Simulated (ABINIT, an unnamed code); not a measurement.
# Converging GW for ZrSe2 (P-3m1) in ABINIT

Aim: raise bands and screening cutoff together for ZrSe2 (P-3m1) and follow gap and time.

Program: ABINIT 10.8.3. Level of theory: PBE and many-body steps on it, plane waves. Results are calculated unless marked as measured.

## Step 1: Starting point

It takes space group P-3m1 (No. 164, trigonal). The conventional cell has a = 3.766 Å, b = 3.766 Å, c = 6.150 Å, α = 90.00°, β = 90.00°, γ = 120.00°. Nearest to Zr lie 6 Se at 2.69 Å. Nearest to Se lie 3 Zr at 2.69 Å. Farther neighbours and most contacts between anions are not listed.

 The runs that relaxed it are not among those shown.

## Step 2: Empty states on the mesh, 3×3×2 mesh, 515 bands

This step: ABINIT 10.8.3; DFT, PBE, plane waves, norm-conserving pseudopotentials.

The sums over transitions need many empty states on a uniform mesh; this step solves for them.

run.abi reads:

```
acell 3*1.0 Angstrom
rprim 
  3.765999999623 0.000000000087 0.000000000000
  -1.882999999887 3.261451670282 0.000000000000
  0.000000000000 0.000000000000 6.150000000000
ntypat 2
znucl 40 34
natom 3
typat 1 2 2
xred 
  -0.000000000000 -0.000000000000 0.000000000000
  0.666666666667 0.333333333333 0.741954167904
  0.333333333333 0.666666666667 0.258045832096
pp_dirpath "pseudos"
pseudos "Zr.upf, Se.upf"
ecut 39
ngkpt 3 3 2
nshiftk 1
shiftk 0 0 0
kptopt 1
chksymbreak 0
irdden 1
istwfk *1
nband 515
prtvol 0
optdriver 6
gwr_task "HDIAGO"
paral_kgb 0
occopt 1
indata_prefix "in"
outdata_prefix "out"
tmpdata_prefix "tmp"
```

Launch:

```
$ OMP_NUM_THREADS=1 mpirun -n 8 abinit run.abi > log
```

Output:

```text
.Version 10.8.3 of ABINIT. v10.8.2 released Aug 2026.

 Symmetries : space group P-3 m 1 (#164); Bravais hP (primitive hexag.)
[... echo of the input left out ...]
== DATASET  1 ==================================================================
-   mpi_nproc: 8, omp_nthreads: 1 (-1 if OMP is not activated)

--- !DatasetInfo
iteration_state: {dtset: 1, }
dimensions: {natom: 3, nkpt: 6, mband: 515, nsppol: 1, nspinor: 1, nspden: 1, mpw: 5958, }
cutoff_energies: {ecut:  39.0, pawecutdg:  -1.0, }
[...]
Indirect band gap semiconductor
 Fundamental gap:     0.472 (eV)
   VBM:     5.361 (eV) at k: [ 0.0000E+00,  0.0000E+00,  0.0000E+00]
   CBM:     5.833 (eV) at k: [ 3.3333E-01,  0.0000E+00,  5.0000E-01]
 Direct gap:         1.017 (eV) at k: [ 0.0000E+00,  0.0000E+00,  0.0000E+00]

== END DATASET(S) ==============================================================
================================================================================

 -outvars: echo values of variables after computation  --------
           etotal      0.0000000000E+00
            nband         515
             nkpt           6
          spgroup         164
 [... the other variables as echoed above ...]

 Calculation completed.
```

Elapsed: 1.9 min, on 8 MPI ranks of Arm Neoverse V2, shared host; peak memory 14 GiB.

This step gave:

| Item | Value |
| --- | --- |
| gap | 0.4718 eV |
| k of the valence top | 0, 0, 0 |
| k of the conduction bottom | 0.3333, 0, 0.5 |
| least direct gap | 1.017 eV |
| k points computed | 6 |
| lowest point of the top converged band, above the valence top | 187.6945 eV |

On this mesh the gap is 0.472 eV.

The density comes from a self-consistent run that is not shown.

## Step 3: Screening, 3×3×2 mesh, 82 bands, screening to 95.2 eV

The RPA dielectric matrix is built and inverted for each q.

This step: RPA screening on PBE, plane waves, norm-conserving pseudopotentials.

run.abi, as its differences from that of step 2:

```diff
@@ -21,10 +21,11 @@
 chksymbreak 0
-irdden 1
 istwfk *1
-nband 515
-prtvol 0
-optdriver 6
-gwr_task "HDIAGO"
-paral_kgb 0
 occopt 1
+irdwfk 1
+optdriver 3
+nband 82
+ecuteps 3.5
+inclvkb 2
+awtr 1
+symchi 1
 indata_prefix "in"
```

Output:

```text
.Version 10.8.3 of ABINIT. v10.8.2 released Aug 2026.

 Symmetries : space group P-3 m 1 (#164); Bravais hP (primitive hexag.)
[... echo of the input left out ...]
== DATASET  1 ==================================================================
-   mpi_nproc: 8, omp_nthreads: 1 (-1 if OMP is not activated)

--- !DatasetInfo
iteration_state: {dtset: 1, }
dimensions: {natom: 3, nkpt: 6, mband: 82, nsppol: 1, nspinor: 1, nspden: 1, mpw: 5958, }
cutoff_energies: {ecut:  39.0, pawecutdg:  -1.0, }
electrons: {nelect:   4.40000000E+01, charge:   0.00000000E+00, occopt:   1.00000000E+00, tsmear:   1.00000000E-02, }

 SCREENING: Calculation of the susceptibility and dielectric matrices

 Based on a program developped by R.W. Godby, V. Olevano, G. Onida, and L. Reining.
 Incorporated in ABINIT by V. Olevano, G.-M. Rignanese, and M. Torrent.
.Using double precision arithmetic ; gwpc =  8

[... cell and pseudopotentials left out ...]
--------------------------------------------------------------------------------

 ==== K-mesh for the wavefunctions ====
 Number of points in the irreducible wedge :     6
[... list of points left out ...]
 Together with 12 symmetry operations and time-reversal symmetry
 yields    18 points in the full Brillouin Zone.

 ==== Q-mesh for the screening function ====
 Number of points in the irreducible wedge :     6
[... list of points left out ...]
 Together with 12 symmetry operations and time-reversal symmetry
 yields    18 points in the full Brillouin Zone.

 setmesh: FFT mesh size selected  =    24x   24x   45
          total number of points  =        25920

 vcoul_init : cutoff-mode = AUXILIARY_FUNCTION
 q-points for optical limit:   1
     1)      0.000010    0.000020    0.000030

- screening: taking advantage of time-reversal symmetry
- Maximum band index for partially occupied states nbvw = 22
- Remaining bands to be divided among processors   nbcw = 60
- Number of bands treated by each node ~7

 Number of electrons calculated from density =   44.0000; Expected =   44.0000
 average of density, n =  0.086316
 r_s =    1.4037
 omega_plasma =   28.3400 [eV]

 calculating chi0 at frequencies [eV] :
  1    0.000000E+00    0.000000E+00
  2    0.000000E+00    2.834004E+01

--------------------------------------------------------------------------------
  q-point number  1        q = ( 0.000000, 0.000000, 0.000000) [r.l.u.]
--------------------------------------------------------------------------------
[... chi0 elements left out ...]
 For q-point:  0.000010 0.000020 0.000030
  dielectric constant =  33.1853
  dielectric constant without local fields =  38.2541

  Average fulfillment of the sum rule on Im[epsilon] for q-point    1 :     47.51  [%]
[... wings left out ...]
  q-point number  2        q = ( 0.333333, 0.000000, 0.000000) [r.l.u.]
--------------------------------------------------------------------------------
[... chi0 elements left out ...]
  Average fulfillment of the sum rule on Im[epsilon] for q-point    2 :     51.80  [%]

 [... 4 further q-points ...]
```

It took 8.4 s on 8 MPI ranks; peak memory 1.4 GiB; 67 s of CPU time.

This step gave:

```
ε∞ with local fields, on this mesh, along the program's q direction : 33.19
the same without local fields                                       : 38.25
plasma frequency                                                    : 28.34 eV
plane waves in the screening matrix                                 : 147
```

Local fields lower ε∞ by 13 %. On a Γ-centred mesh this coarse the value itself is usually too large, while a short band sum pulls it down.

## Step 4: 82 bands, 95.2 eV

The self-energy is evaluated for the states that the input lists, and the levels follow from it, in one-shot runs by the linearised quasiparticle equation.

This step: G0W0 on PBE, plane waves, norm-conserving pseudopotentials.

run.abi, as its differences from that of step 3:

```diff
@@ -24,8 +24,17 @@
 irdwfk 1
-optdriver 3
+optdriver 4
 nband 82
+gwcalctyp 0
+ecutsigx 39
+symsigma 1
+nkptgw 2
+kptgw 
+  0.0000000000 0.0000000000 0.0000000000
+  0.3333333333 0.0000000000 0.5000000000
+bdgw 
+  20 24
+  21 24
 ecuteps 3.5
-inclvkb 2
-awtr 1
-symchi 1
+irdscr 1
+ppmodel 1
 indata_prefix "in"
```

Output:

```text
.Version 10.8.3 of ABINIT. v10.8.2 released Aug 2026.

 Symmetries : space group P-3 m 1 (#164); Bravais hP (primitive hexag.)
[... echo of the input left out ...]
== DATASET  1 ==================================================================
-   mpi_nproc: 8, omp_nthreads: 1 (-1 if OMP is not activated)

--- !DatasetInfo
iteration_state: {dtset: 1, }
dimensions: {natom: 3, nkpt: 6, mband: 82, nsppol: 1, nspinor: 1, nspden: 1, mpw: 5958, }
cutoff_energies: {ecut:  39.0, pawecutdg:  -1.0, }
electrons: {nelect:   4.40000000E+01, charge:   0.00000000E+00, occopt:   1.00000000E+00, tsmear:   1.00000000E-02, }

 SIGMA: Calculation of the GW corrections

 Based on a program developped by R.W. Godby, V. Olevano, G. Onida, and L. Reining.
 Incorporated in ABINIT by V. Olevano, G.-M. Rignanese, and M. Torrent.
.Using double precision arithmetic ; gwpc =  8

[... cell and pseudopotentials left out ...]
--------------------------------------------------------------------------------

 ==== K-mesh for the wavefunctions ====
 Number of points in the irreducible wedge :     6
[... list of points left out ...]
 Together with 12 symmetry operations and time-reversal symmetry
 yields    18 points in the full Brillouin Zone.

 ==== Q-mesh for screening function ====
 Number of points in the irreducible wedge :     6
[... list of points left out ...]
 Together with 12 symmetry operations and time-reversal symmetry
 yields    18 points in the full Brillouin Zone.

 vcoul_init : cutoff-mode = AUXILIARY_FUNCTION
 q-points for optical limit:   1
     1)      0.000010    0.000020    0.000030
 setmesh: FFT mesh size selected  =    36x   36x   72
          total number of points  =        93312

 Number of electrons calculated from density =   44.0000; Expected =   44.0000
 average of density, n =  0.086316
 r_s =    1.4037
 omega_plasma =   28.3400 [eV]

 === KS Band Gaps ===
  >>>> For spin  1
   Minimum direct gap =   1.0175 [eV], located at k-point      :   0.0000  0.0000  0.0000
   Fundamental gap    =   0.4718 [eV], Top of valence bands at :   0.0000  0.0000  0.0000
                                       Bottom of conduction at :   0.3333  0.0000  0.5000
 SIGMA fundamental parameters:
 PLASMON POLE MODEL  1
 number of plane-waves for SigmaX                 5907
 number of plane-waves for SigmaC and W            147
 number of plane-waves for wavefunctions          5907
 number of bands                                    82
 number of independent spin polarizations            1
 number of spinorial components                      1
 number of k-points in IBZ                           6
 number of q-points in IBZ                           6
 number of symmetry operations                      12
 number of k-points in BZ                           18
 number of q-points in BZ                           18
 number of frequencies for dSigma/dE                 9
 frequency step for dSigma/dE [eV]                0.25
 number of omega for Sigma on real axis              0
 max omega for Sigma on real axis  [eV]           0.00
 zcut for avoiding poles [eV]                     0.10

 EPSILON^-1 parameters (SCR file):
 dimension of the eps^-1 matrix on file            147
 dimension of the eps^-1 matrix used               147
 number of plane-waves for wavefunctions          5907
 number of bands                                    82
 number of q-points in IBZ                           6
 number of frequencies                               2
 number of real frequencies                          1
 number of imag frequencies                          1

 matrix elements of self-energy operator (all in [eV])

 Perturbative Calculation

--- !SelfEnergy_ee
iteration_state: {dtset: 1, }
kpoint     : [   0.000,    0.000,    0.000, ]
spin       : 1
KS_gap     :    1.017
QP_gap     :    2.556
Delta_QP_KS:    1.539
data: !SigmaeeData |
     Band     E0 <VxcDFT>   SigX SigC(E0)      Z dSigC/dE  Sig(E)    E-E0       E
       20   5.323 -14.283 -17.553   2.410   0.792  -0.263 -14.964  -0.681   4.642
       21   5.323 -14.283 -17.553   2.410   0.792  -0.263 -14.964  -0.681   4.642
       22   5.361 -14.154 -17.165   2.224   0.792  -0.262 -14.778  -0.623   4.738
       23   6.379 -13.953  -8.204  -4.578   0.781  -0.280 -13.038   0.915   7.294
       24   6.379 -13.953  -8.204  -4.578   0.781  -0.280 -13.038   0.915   7.294

--- !SelfEnergy_ee
iteration_state: {dtset: 1, }
kpoint     : [   0.333,    0.000,    0.500, ]
spin       : 1
KS_gap     :    1.575
QP_gap     :    2.774
Delta_QP_KS:    1.199
data: !SigmaeeData |
     Band     E0 <VxcDFT>   SigX SigC(E0)      Z dSigC/dE  Sig(E)    E-E0       E
       21   4.146 -13.339 -16.552   2.443   0.788  -0.269 -13.946  -0.607   3.538
       22   4.258 -13.675 -16.777   2.375   0.787  -0.270 -14.247  -0.573   3.685
       23   5.833 -13.008  -8.243  -3.972   0.789  -0.267 -12.382   0.626   6.459
       24   7.752 -14.875  -8.837  -4.874   0.778  -0.285 -13.969   0.906   8.658

== END DATASET(S) ==============================================================
================================================================================

 -outvars: echo values of variables after computation  --------
           etotal      0.0000000000E+00
            nband          82
             nkpt           6
          spgroup         164
 [... the other variables as echoed above ...]

 Calculation completed.
```

The job ended after 3.7 s (8 MPI ranks; peak memory 1 GiB).

Numbers from this step:

| Item | Value |
| --- | --- |
| G0W0 gap on the points computed | 1.721 eV |
| starting gap on the mesh | 0.4718 eV |
| k of the valence top | 0, 0, 0 |
| k of the conduction bottom | 0.3333, 0, 0.5 |
| Z at the valence top | 0.792 |
| Z at the conduction bottom | 0.789 |
| least direct G0W0 gap on the computed points | 2.556 eV |

The gap on the mesh goes from 0.47 eV to 1.72 eV, a correction of +1.25 eV.

## Step 5: Screening, 3×3×2 mesh, 219 bands, screening to 176.9 eV

This step: RPA screening on PBE, plane waves, norm-conserving pseudopotentials.

run.abi, as its differences from that of step 4:

```diff
@@ -24,17 +24,8 @@
 irdwfk 1
-optdriver 4
-nband 82
-gwcalctyp 0
-ecutsigx 39
-symsigma 1
-nkptgw 2
-kptgw 
-  0.0000000000 0.0000000000 0.0000000000
-  0.3333333333 0.0000000000 0.5000000000
-bdgw 
-  20 24
-  21 24
-ecuteps 3.5
-irdscr 1
-ppmodel 1
+optdriver 3
+nband 219
+ecuteps 6.5
+inclvkb 2
+awtr 1
+symchi 1
 indata_prefix "in"
```

Output:

```text
.Version 10.8.3 of ABINIT. v10.8.2 released Aug 2026.

 Symmetries : space group P-3 m 1 (#164); Bravais hP (primitive hexag.)
[... echo of the input left out ...]
== DATASET  1 ==================================================================
-   mpi_nproc: 8, omp_nthreads: 1 (-1 if OMP is not activated)

--- !DatasetInfo
iteration_state: {dtset: 1, }
dimensions: {natom: 3, nkpt: 6, mband: 219, nsppol: 1, nspinor: 1, nspden: 1, mpw: 5958, }
cutoff_energies: {ecut:  39.0, pawecutdg:  -1.0, }
electrons: {nelect:   4.40000000E+01, charge:   0.00000000E+00, occopt:   1.00000000E+00, tsmear:   1.00000000E-02, }

 SCREENING: Calculation of the susceptibility and dielectric matrices

 Based on a program developped by R.W. Godby, V. Olevano, G. Onida, and L. Reining.
 Incorporated in ABINIT by V. Olevano, G.-M. Rignanese, and M. Torrent.
.Using double precision arithmetic ; gwpc =  8

[... cell and pseudopotentials left out ...]
--------------------------------------------------------------------------------

 ==== K-mesh for the wavefunctions ====
 Number of points in the irreducible wedge :     6
[... list of points left out ...]
 Together with 12 symmetry operations and time-reversal symmetry
 yields    18 points in the full Brillouin Zone.

 ==== Q-mesh for the screening function ====
 Number of points in the irreducible wedge :     6
[... list of points left out ...]
 Together with 12 symmetry operations and time-reversal symmetry
 yields    18 points in the full Brillouin Zone.

 setmesh: FFT mesh size selected  =    25x   25x   45
          total number of points  =        28125

 vcoul_init : cutoff-mode = AUXILIARY_FUNCTION
 q-points for optical limit:   1
     1)      0.000010    0.000020    0.000030

- screening: taking advantage of time-reversal symmetry
- Maximum band index for partially occupied states nbvw = 22
- Remaining bands to be divided among processors   nbcw = 197
- Number of bands treated by each node ~24

 Number of electrons calculated from density =   44.0000; Expected =   44.0000
 average of density, n =  0.086316
 r_s =    1.4037
 omega_plasma =   28.3400 [eV]

 calculating chi0 at frequencies [eV] :
  1    0.000000E+00    0.000000E+00
  2    0.000000E+00    2.834004E+01

--------------------------------------------------------------------------------
  q-point number  1        q = ( 0.000000, 0.000000, 0.000000) [r.l.u.]
--------------------------------------------------------------------------------
[... chi0 elements left out ...]
 For q-point:  0.000010 0.000020 0.000030
  dielectric constant =  33.1680
  dielectric constant without local fields =  38.2726

  Average fulfillment of the sum rule on Im[epsilon] for q-point    1 :     75.44  [%]
[... wings left out ...]
  q-point number  2        q = ( 0.333333, 0.000000, 0.000000) [r.l.u.]
--------------------------------------------------------------------------------
[... chi0 elements left out ...]
  Average fulfillment of the sum rule on Im[epsilon] for q-point    2 :     79.48  [%]

 [... 4 further q-points ...]
```

Wall time 30 s (8 MPI ranks); peak memory 1.9 GiB; 4 min of CPU time.

Numbers from this step:

```
ε∞ with local fields, on this mesh, along the program's q direction : 33.17
the same without local fields                                       : 38.27
plasma frequency                                                    : 28.34 eV
plane waves in the screening matrix                                 : 391
```

(Continued in part 2 of 2.)

[Paths, hosts, dates, memory and timing lines, banners, echoed tables and standing remarks are left out of the program output.]

[Logs are printed without paths, hosts, clocks, repeated set-up lines and the standing remarks that a program may print on its own settings, such as how far it seeks lower states.]

[Runs of the session that timed out or met a known fault of the program may be left out.]

[Hosts, paths, dates, database ids (printed as entryN), source tags and the programs' standing remarks are cut or masked in the printed files.]

[G0W0 gaps are taken among the corrected bands and points alone; a level outside them can change the order at an edge.]

[Where the unnamed code stands beside ABINIT at settings called matched, ABINIT's density can come from a denser mesh and the files from another edition; pairs whose starting gaps differed by over 0.03 eV were left out, so agreement reads better than it is.]
